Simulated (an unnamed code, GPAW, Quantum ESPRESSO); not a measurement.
# The valence band of GaS as photoemission sees it, part 9 of 9

What would valence photoemission of GaS look like, and what sets its shape?

unnamed code, Quantum ESPRESSO 7.5 and GPAW 26.7.0; DFT, PBEsol, plane-wave PAW, default files, scalar-relativistic (the session's first sound run).

So far. Step 5 (Quantum ESPRESSO: self-consistent run): At this level the gap is 1.47 eV on the k-mesh of the self-consistent run, which can miss the band edges. Step 8 (Quantum ESPRESSO: bands): The path shows an indirect gap of 1.47 eV (valence top at Γ, conduction bottom at M). The least direct gap is 1.53 eV.

### Step 10. GPAW with atomic orbitals

This step: DFT, PBEsol, PAW datasets of GPAW, numerical atomic orbitals (LCAO), scalar-relativistic (GPAW 26.7.0).

An atomic-orbital basis pays off in large cells; this run shows what it costs in accuracy.

File run.py:

```python
import json
import numpy as np
from ase import Atoms
from ase.parallel import paropen
from gpaw import GPAW, PW, FermiDirac, Mixer, MixerDif, setup_paths

setup_paths.insert(0, '.')
atoms = Atoms(['Ga', 'Ga', 'Ga', 'Ga', 'S', 'S', 'S', 'S'],
              cell=[[3.585, 0.0, 0.0], [-1.7925, 3.104701, 0.0], [0.0, 0.0, 15.5]],
              scaled_positions=[[0.666667, 0.333333, 0.83], [0.333333, 0.666667, 0.33], [0.666667, 0.333333, 0.67], [0.333333, 0.666667, 0.17], [0.666667, 0.333333, 0.4], [0.333333, 0.666667, 0.9], [0.666667, 0.333333, 0.1], [0.333333, 0.666667, 0.6]],
              pbc=(True, True, True))
params = dict(mode='lcao',
              xc='PBEsol',
              kpts={'size': (6, 6, 2), 'gamma': True},
              occupations=FermiDirac(0.02),
              nbands=-20,
              maxiter=200,
              txt='gs.txt',
              basis='dzp',
              h=0.2)
atoms.calc = calc = GPAW(**params)
atoms.get_potential_energy()
ef = calc.get_fermi_level()
nk, ns = len(calc.get_ibz_k_points()), calc.get_number_of_spins()
out = dict(free=atoms.get_potential_energy(force_consistent=True), ef=ef, nel=calc.get_number_of_electrons(), cell=atoms.cell[:], frac=atoms.get_scaled_positions(wrap=False),
           eig=[[calc.get_eigenvalues(k, s) for k in range(nk)] for s in range(ns)], forces=atoms.get_forces(apply_constraint=False))
dense = calc.fixed_density(kpts={'size': (12, 12, 4), 'gamma': True}, txt='dos.txt')
out['eig_dense'] = [[dense.get_eigenvalues(k, s) for k in range(len(dense.get_ibz_k_points()))] for s in range(ns)]
dos = dense.dos(shift_fermi_level=False)
e = ef + np.arange(-28, 12, 0.05)
out['e'], out['dos'] = e - ef, dos.raw_dos(e, width=0.1)
kpts = [[0.0, 0.0, 0.0], [0.05, 0.0, 0.0], [0.1, 0.0, 0.0], [0.15, 0.0, 0.0], ..., [0.333333, 0.333333, 0.0]]  # list cut here
bands = calc.fixed_density(kpts=kpts, symmetry='off', txt='bands.txt')
out['band_e'] = [[bands.get_eigenvalues(k, s) for k in range(len(kpts))] for s in range(ns)]
with paropen('out.json', 'w') as f:
    json.dump(out, f, default=lambda a: a.tolist())
```

Launch:

```bash
$ gpaw-setup -f PBEsol Ga > setup.log
$ gpaw-setup -f PBEsol S > setup.log
$ OMP_NUM_THREADS=1 mpirun -n 4 gpaw python run.py > run.log
```

Numbers of over 12 decimals in the logs are rounded to 6 here.

Output:

```text
__  _  _
 | _ |_)|_||  |
 |__||  | ||/\| - 26.7.0

units:  Angstrom and eV
cores:  4
OpenMP: True

Versions:

Paths:

Git-hashes:

OMP_NUM_THREADS: 1

Environment variables:
  GPAW_CPUPY:          False
  GPAW_DEBUG:          False
  GPAW_MPI_BACKEND:    cgpaw
  GPAW_MPI_OPTIONS:    None
  GPAW_NO_C_EXTENSION: False
  GPAW_NO_GPU_MPI:     False
  GPAW_TRACE:          False
  GPAW_USE_GPUS:       False

Input parameters:
  mode=LCAO(),
  basis={'default': 'dzp'},
  h=0.2,
  kpts=MonkhorstPack(size=(6, 6, 2), gamma=True),
  maxiter=200,
  nbands=-20,
  occupations=Occupations(name='fermi-dirac', width=0.02, fixmagmom=False),
  xc=XC(name='PBEsol')

        S

           Ga

        S  Ga

        Ga S

        Ga

           S

Atoms  # Å, Bohr magnetons
|   | symbol |         x |        y |         z |    initial magnetic moments |
|---|--------|-----------|----------|-----------|-----------------------------|
| 0 |     Ga |  1.792502 | 1.034899 | 12.865000 | ( 0.0000,  0.0000,  0.0000) |
| 1 |     Ga | -0.000002 | 2.069802 |  5.115000 | ( 0.0000,  0.0000,  0.0000) |
| 2 |     Ga |  1.792502 | 1.034899 | 10.385000 | ( 0.0000,  0.0000,  0.0000) |
| 3 |     Ga | -0.000002 | 2.069802 |  2.635000 | ( 0.0000,  0.0000,  0.0000) |
| 4 |      S |  1.792502 | 1.034899 |  6.200000 | ( 0.0000,  0.0000,  0.0000) |
| 5 |      S | -0.000002 | 2.069802 | 13.950000 | ( 0.0000,  0.0000,  0.0000) |
| 6 |      S |  1.792502 | 1.034899 |  1.550000 | ( 0.0000,  0.0000,  0.0000) |
| 7 |      S | -0.000002 | 2.069802 |  9.300000 | ( 0.0000,  0.0000,  0.0000) |

Unit cell  # Å
| periodic |         x |        y |         z |   lengths |     angles |
|----------|-----------|----------|-----------|-----------|------------|
|      yes |  3.585000 | 0.000000 |  0.000000 |  3.585000 |  90.000000 |
|      yes | -1.792500 | 3.104701 |  0.000000 |  3.585000 |  90.000000 |
|      yes |  0.000000 | 0.000000 | 15.500000 | 15.500000 | 120.000001 |

Number of symmetries: 2
Symmetry operations  # r_c * U_cc + t_c -> r_c
|   | kind |            matrix            |
|---|------|------------------------------|
| 0 |  E   |  1, 0, 0,  0, 1, 0,  0, 0, 1 |
| 1 |  i   | -1, 0, 0,  0,-1, 0,  0, 0,-1 |

BZ-sampling:
  Number of BZ points: 72
  Number of IBZ points: 40

  Monkhorst-Pack size: [6, 6, 2]
  Monkhorst-Pack shift: [0.083333, 0.083333, 0.25]

K-points  # in reciprocal-cell coordinates
|     |                                coordinates |     weight |
|-----|--------------------------------------------|------------|
|   0 | (  0.00000000,   0.00000000,   0.00000000) | 0.01388889 |
|   1 | (  0.00000000,   0.00000000,   0.50000000) | 0.01388889 |
|   2 | (  0.00000000,   0.16666667,   0.00000000) | 0.02777778 |
|   3 | (  0.00000000,   0.16666667,   0.50000000) | 0.02777778 |
|   4 | (  0.00000000,   0.33333333,   0.00000000) | 0.02777778 |
|   5 | (  0.00000000,   0.33333333,   0.50000000) | 0.02777778 |
|   6 | (  0.00000000,   0.50000000,   0.00000000) | 0.01388889 |
|   7 | (  0.00000000,   0.50000000,   0.50000000) | 0.01388889 |
|   8 | (  0.16666667,  -0.33333333,   0.00000000) | 0.02777778 |
|   9 | (  0.16666667,  -0.33333333,   0.50000000) | 0.02777778 |
| ... |                                            |            |
[...]
basis functions: 104
Spin-components: 1 (collinear spins)
Bands:           38
Projectors:      40
Spin-degeneracy: 2
Datatype:        <class 'complex'>

  Storage: CPU
  Wave functions: 2_529_280 bytes (632_320 per core)

Parallelization:
  kpt:    4
  domain: 1
  band:   1

Density:
  Valence electrons: 36.0
  Components: 1
  Grid points: [16 16 76]
  Charge: 0.0  # |e|

Potential:
  Grid points: [16 16 76]

species:
  Ga:
    name:    Gallium
    Z:       31.0
    valence: 3
    core:    28
    charge:  0.0  # [|e|]
    compensation charges:
      type: gauss
      rc: 0.37  # [Å]
      lmax: 2
    cutoffs:
      filter: 2.06  # [Å]
      core: 4.17  # [Å]
    projectors
    | kind |    occ | energy [eV] | rcut [Å] |
    |------|--------|-------------|----------|
    |   4s |  2.000 |      -8.959 |    1.164 |
    |   4p |  1.000 |      -2.572 |    1.164 |
    |    s |        |      18.252 |    1.164 |
    |    p |        |      24.640 |    1.164 |
    |    d |        |       0.000 |    1.164 |

    LCAO basis set for Ga:
      Name: dzp
      File: Ga.dzp.basis.gz
      Number of radial functions: 5
      Number of spherical harmonics: 13
        l=0, rc=7.2656 Bohr: 4s-sz confined orbital
        l=1, rc=10.3438 Bohr: 4p-sz confined orbital
        l=0, rc=4.1406 Bohr: 4s-dz split-valence wave
        l=1, rc=6.0938 Bohr: 4p-dz split-valence wave
        l=2, rc=10.3438 Bohr: d-type Gaussian polarization
      Number of RI-basis functions 0

  S:
    name:    Sulfur
    Z:       16.0
    valence: 6
    core:    10
    charge:  0.0  # [|e|]
    compensation charges:
      type: gauss
      rc: 0.24  # [Å]
      lmax: 2
    cutoffs:
      filter: 1.77  # [Å]
      core: 1.66  # [Å]
    projectors
    | kind |    occ | energy [eV] | rcut [Å] |
    |------|--------|-------------|----------|
    |   3s |  2.000 |     -17.192 |    0.974 |
    |   3p |  4.000 |      -6.978 |    0.979 |
    |    s |        |      10.020 |    0.974 |
[...]
|  39 | (  0.50000000,   0.50000000,   0.50000000) | 0.01388889 |

basis functions: 104
Spin-components: 1 (collinear spins)
Bands:           38
Projectors:      40
Spin-degeneracy: 2
Datatype:        <class 'complex'>

  Storage: CPU
  Wave functions: 2_529_280 bytes (632_320 per core)

Parallelization:
  kpt:    4
  domain: 1
  band:   1

Density:
  Valence electrons: 36.0
  Components: 1
  Grid points: [16 16 76]
  Charge: 0.0  # |e|

Potential:
  Grid points: [16 16 76]

species:
  Ga:
    name:    Gallium
    Z:       31.0
    valence: 3
    core:    28
    charge:  0.0  # [|e|]
    compensation charges:
      type: gauss
      rc: 0.37  # [Å]
      lmax: 2
    cutoffs:
      filter: 2.06  # [Å]
      core: 4.17  # [Å]
    projectors
    | kind |    occ | energy [eV] | rcut [Å] |
    |------|--------|-------------|----------|
    |   4s |  2.000 |      -8.959 |    1.164 |
    |   4p |  1.000 |      -2.572 |    1.164 |
    |    s |        |      18.252 |    1.164 |
    |    p |        |      24.640 |    1.164 |
    |    d |        |       0.000 |    1.164 |

    LCAO basis set for Ga:
      Name: dzp
      File: Ga.dzp.basis.gz
      Number of radial functions: 5
      Number of spherical harmonics: 13
        l=0, rc=7.2656 Bohr: 4s-sz confined orbital
        l=1, rc=10.3438 Bohr: 4p-sz confined orbital
        l=0, rc=4.1406 Bohr: 4s-dz split-valence wave
        l=1, rc=6.0938 Bohr: 4p-dz split-valence wave
        l=2, rc=10.3438 Bohr: d-type Gaussian polarization
      Number of RI-basis functions 0

  S:
    name:    Sulfur
    Z:       16.0
    valence: 6
    core:    10
    charge:  0.0  # [|e|]
    compensation charges:
      type: gauss
      rc: 0.24  # [Å]
      lmax: 2
    cutoffs:
      filter: 1.77  # [Å]
      core: 1.66  # [Å]
    projectors
    | kind |    occ | energy [eV] | rcut [Å] |
    |------|--------|-------------|----------|
    |   3s |  2.000 |     -17.192 |    0.974 |
    |   3p |  4.000 |      -6.978 |    0.979 |
    |    s |        |      10.020 |    0.974 |
    |    p |        |      20.234 |    0.979 |
    |    d |        |       0.000 |    0.900 |

    LCAO basis set for S:
      Name: dzp
      File: S.dzp.basis.gz
      Number of radial functions: 5
      Number of spherical harmonics: 13
        l=0, rc=5.5156 Bohr: 3s-sz confined orbital
        l=1, rc=6.9375 Bohr: 3p-sz confined orbital
        l=0, rc=3.0469 Bohr: 3s-dz split-valence wave
        l=1, rc=3.9375 Bohr: 3p-dz split-valence wave
        l=2, rc=6.9375 Bohr: d-type Gaussian polarization
      Number of RI-basis functions 0

Reference energy: -254738.538894  # eV

eigensolver:
  <gpaw.new.lcao.eigensolver.LCAOEigensolver object at 0x74225eab8f0>
density mixing:
  MSR1-Mixer
  Pratt-step length: 0.05
  Maximum mixing coefficient: 0.75
  Old densities: 10
  SVD Regularization: 0.005
  Good broyden scale: 1.0
  Trust region scale: 1.0
  Backstep threshold: 4.0
  History deletion threshold: 6.0
  Fourier metric: weight=20.0, sigma=0.015

occupation numbers:
  Fermi-Dirac:
    width: 0.0200  # eV

FastPoissonSolver using
    Stencil: 8*3+1=25 point O(h^6) finite-difference Laplacian
    FFT axes: [np.int64(0), np.int64(1), np.int64(2)]
    FST axes: []

xc functional:
  name: PBEsol with 2 nearest neighbor stencil
interpolation: tri-quintic # 5. degree polynomial

convergence criteria:
- Maximum [total energy] change in last 3 cyles: 0.0005 eV / valence electron
- Maximum integral of absolute [dens]ity change: 0.0001 electrons / valence electron
- Maximum integral of absolute [eigenst]ate change: 4e-08 eV^2 / valence electron
maximum number of iterations: 200

SCF iterations
|iter     |      energy | eigst |  dens |
|---------|-------------|-------|-------|
|iter:   1|  -34.597241 |      c|       |
|iter:   2|  -34.539904 |      c| -1.05 |
|iter:   3|  -34.383686 |      c| -1.08 |
|iter:   4|  -34.317280 |      c| -1.53 |
|iter:   5|  -34.298638 |      c| -1.96 |
|iter:   6|  -34.298567 |      c| -2.77 |
|iter:   7|  -34.298562c|      c| -3.52 |
|iter:   8|  -34.298562c|      c| -4.20c|

Converged in 8 steps
Energy contributions relative to reference atoms: (reference = -254738.538894)

Energy contributions:
  Kinetic:         106.539578
  Coulomb:         -95.881197
  Zero:              0.442875
  External:          0.000000
  Xc:              -45.399819
  Entropy:          -0.000000
  Spinorbit:         0.000000
  ----------------------------
  Free energy:     -34.298562
  Extrapolated:    -34.298562

dipole moment: (0.000000, 0.000000, 0.000000)  # |e|*Ang

Fermi level: 5.092
Eigenvalues  # (at kpt = [0.000, 0.000, 0.000])
| band index |      eig [eV] | occ [0-2] |
|------------|---------------|-----------|
|          0 |        -9.883 |     2.000 |
|        ... |               |           |
|         10 |         2.863 |     2.000 |
|         11 |         2.864 |     2.000 |
|         12 |         2.879 |     2.000 |
|         13 |         2.880 |     2.000 |
|         14 |         2.974 |     2.000 |
|         15 |         2.975 |     2.000 |
|         16 |         2.995 |     2.000 |
|         17 |         4.493 |     2.000 |
|         18 |         6.021 |     0.000 |
[...]
|         22 |         9.170 |     0.000 |
|         23 |         9.170 |     0.000 |
|         24 |         9.288 |     0.000 |
|         25 |         9.288 |     0.000 |
|        ... |               |           |
|         37 |        15.375 |     0.000 |

Gap: 1.477 eV
Transition (v -> c):
  (s=0, k=0, n=17, [0.00, 0.00, 0.00]) -> (s=0, k=38, n=18, [0.50, 0.50, 0.00])
Direct/indirect transitions are different
Direct gap: 1.528 eV
Transition at: (s=0, k=0, n=17, [0.00, 0.00, 0.00])

Forces  # eV/Ang
|        x |        y |        z |
|----------|----------|----------|
| -0.00033 |  0.00019 | -0.61192 |  # Ga   0
|  0.00033 | -0.00019 | -0.61192 |  # Ga   1
| -0.00033 |  0.00019 |  0.61192 |  # Ga   2
|  0.00033 | -0.00019 |  0.61192 |  # Ga   3
| -0.00034 |  0.00020 |  0.41608 |  # S    4
|  0.00034 | -0.00020 |  0.41608 |  # S    5
| -0.00034 |  0.00020 | -0.41608 |  # S    6
|  0.00034 | -0.00020 | -0.41608 |  # S    7

```

Numbers from this step:

```yaml
free_energy: -34.30 eV
fermi_energy: 5.092 eV
gap_on_the_path: 1.477 eV
least_direct_gap_on_the_path: 1.528 eV
gap_from_the_dos_mesh: 1.477 eV
```

The electronic bands at the labelled points (eV, zero at the valence-band maximum; v1 is the highest filled band, c1 the lowest empty one):

```
    point     v4     v3     v2     v1    c1    c2    c3    c4
        Γ  -1.52  -1.52  -1.50   0.00  1.53  2.27  2.76  3.05
  halfway  -2.35  -2.18  -1.01  -0.60  2.27  2.73  2.74  2.83
        M  -2.71  -2.41  -2.23  -1.65  1.48  1.60  1.98  2.31
  halfway  -2.74  -2.28  -2.21  -1.67  2.20  2.28  2.45  3.09
        K  -2.40  -2.40  -2.01  -2.01  1.86  2.28  3.19  3.19
  halfway  -2.80  -2.37  -0.96  -0.78  2.90  3.11  3.17  3.33
        Γ  -1.52  -1.52  -1.50   0.00  1.53  2.27  2.76  3.05
  halfway  -1.53  -1.53  -1.26  -0.25  1.70  2.20  2.79  2.99
        A  -1.55  -1.55  -0.76  -0.76  2.00  2.00  2.87  2.87
  halfway  -2.23  -2.23  -0.75  -0.75  2.43  2.43  2.82  2.82
        L  -2.62  -2.62  -1.94  -1.94  1.68  1.68  1.98  1.98
  halfway  -2.48  -2.48  -1.89  -1.89  2.23  2.23  2.74  2.74
        H  -2.60  -2.60  -1.88  -1.88  2.03  2.03  3.08  3.08
  halfway  -2.84  -2.84  -0.84  -0.84  3.02  3.02  3.24  3.24
        A  -1.55  -1.55  -0.76  -0.76  2.00  2.00  2.87  2.87
jump to L  -2.62  -2.62  -1.94  -1.94  1.68  1.68  1.98  1.98
  halfway  -2.73  -2.47  -2.15  -1.74  1.52  1.73  1.89  2.21
        M  -2.71  -2.41  -2.23  -1.65  1.48  1.60  1.98  2.31
jump to H  -2.60  -2.60  -1.88  -1.88  2.03  2.03  3.08  3.08
  halfway  -2.50  -2.50  -1.94  -1.94  1.90  2.19  3.13  3.13
        K  -2.40  -2.40  -2.01  -2.01  1.86  2.28  3.19  3.19
```

The DOS has structure finer than the step of the table below, so its rows give means over 0.5 eV, whole bins alone (the curve runs from -15.6 to 7.85 eV). Peaks (eV: height): -12.75: 8.65, -6.65: 9, -4.35: 6.44, -2.45: 8.23, 2.95: 6.71, 4.55: 6.71, 5.25: 11.4.

The DOS by E, zero at the valence-band maximum; means over each step:

```
E (eV)  DOS (states/eV/cell)
 -15.0                     0
 -14.5                 0.220
 -14.0                  2.36
 -13.5                  3.43
 -13.0                  5.81
 -12.5                  4.18
 -12.0                6.0e-4
 -11.5                     0
 -11.0                     0
 -10.5                     0
 -10.0                     0
  -9.5                     0
  -9.0                     0
  -8.5                     0
  -8.0                0.0536
  -7.5                  3.11
  -7.0                  3.52
  -6.5                  5.08
  -6.0                  1.16
  -5.5                 0.889
  -5.0                  1.24
  -4.5                  4.73
  -4.0                  5.06
  -3.5                  4.90
  -3.0                  7.25
  -2.5                  7.47
  -2.0                  4.73
  -1.5                  2.93
  -1.0                  2.59
  -0.5                  1.06
   0.0                 0.220
   0.5                     0
   1.0                1.0e-4
   1.5                 0.504
   2.0                  3.26
   2.5                  5.22
   3.0                  5.71
   3.5                  1.31
   4.0                  2.17
   4.5                  6.06
   5.0                  7.18
   5.5                  7.02
   6.0                  2.04
   6.5                  2.44
   7.0                  3.42
   7.5                  3.83
```

### Step 11. Cross-check between programs

Each program ran the same cell and functional with its own potentials and basis. Levels are from each run's zero of energy. The LCAO run uses a double-zeta polarised basis, which isn't converged: its levels can miss those of plane waves by tenths of an eV or more, filled ones included.

```
            quantity  unnamed   QE  GPAW  GPAW LCAO
gap on the path (eV)    1.46  1.47  1.45       1.48
```

### Step 12. Outcome

- least gap on the mesh and the path: 1.46 eV
- strongest listed peak within 13 eV of the zero, at 1486.7 eV: 12.4 eV binding, mostly S 3s
- strongest listed peak within 13 eV of the zero, at 21.2 eV: 2.5 eV binding, mostly S 3p
- PBEsol (13 s on 4 threads): gap 1.46 eV, highest Al Kα peak within 13 eV at 12.4 eV (S 3s)
- spin–orbit (2.6 min on 4 threads): gap 1.46 eV, highest Al Kα peak within 13 eV at 2.5 eV (S 3p)
- LDA (12 s on 4 threads): gap 1.40 eV, highest Al Kα peak within 13 eV at 6.7 eV (Ga 4s)
- qe: gap 1.47 eV, highest Al Kα peak within 13 eV at 6.7 eV (Ga 4s)

In words: GaS is an insulator or semiconductor at the base level (gap 1.46 eV), and its valence spectrum changes with photon energy as the shells' cross sections do. At 21.2 eV the valence spectrum has its highest listed peaks within 10.8 eV at 1.0 eV (S 3p), 2.5 eV (S 3p), 4.2 eV (S 3p) and 6.6 eV (S 3p). At 1486.7 eV the valence spectrum has its highest listed peaks within 13 eV at 2.5 eV (S 3p), 4.2 eV (S 3p), 6.6 eV (mixed, Ga 4s leading), 7.3 eV (Ga 4s) and 12.4 eV (S 3s), and the deeper Ga 3d line at 14.8 eV is higher still (without the spin–orbit splitting that a measurement shows). The shell named is the one with most of the intensity, cross sections included, not always the one with most states there. In the main run, from 1486.7 eV towards hard X-rays the S 3s share grows by 22 points, as its cross section falls more slowly with photon energy than those of the shells it gains on. With spin-orbit coupling on, the gap on the path stays within 0.02 eV. With LDA, the gap on the path moves from 1.46 to 1.40 eV. The plane-wave programs agree on the gap on the path to 0.01 eV. At 21.2 eV the area is led by S 3p (91 %), at 5414.7 eV by Ga 3d (38 %), a shell that the model's window at 21.2 eV leaves out. These are Kohn–Sham levels; self-energy shifts and satellites are missing. Semilocal functionals underbind filled localised shells, so the Ga 3d peak should lie deeper in a measurement, and spin–orbit coupling splits d and f lines of heavy atoms. Each run has its own recipe for the spectra (widths, photon energies, in some runs the light), so peak heights and places can differ between runs for that reason too. Semilocal Kohn–Sham gaps are too small as a rule.

Comparison with the measured values:

```
                 quantity  measured           PBEsol  PBEsol spin-orbit              LDA  PBEsol ultrasoft GBRV, Quantum ESPRESSO     PBEsol, GPAW
band gap (least gap) (eV)      2.58  1.46 (-1.12 eV)    1.46 (-1.12 eV)  1.40 (-1.18 eV)                          1.47 (-1.11 eV)  1.45 (-1.13 eV)
```

Cost of the run behind each value, in core time: PBEsol 52 s, PBEsol spin-orbit 10 min, LDA 50 s.

Measured values from pmc:11054839 (2024).

Verdict: The band gap is off by -1.12 eV at PBEsol: a clear miss. Local and semilocal functionals usually give gaps below the measured ones. An optical gap can lie under the band gap by the exciton's binding. Zero-point and thermal motion shift the measured gap. No cell relaxation is part of this session.

[Logs are printed without paths, hosts, clocks, repeated set-up lines and the standing remarks that a program may print on its own settings, such as how far it seeks lower states.]

[Hosts, paths, dates, database ids (printed as entryN), source tags and the programs' standing remarks are cut or masked in the printed files.]

[Maps of the electrostatic potential energy from the unnamed code leave out the sawtooth potential of an applied field or a dipole correction, so their vacuum need not be flat; work functions include it.]

[Peak lists hold at most the 14 tallest peaks of each spectrum; further lines can be left out.]
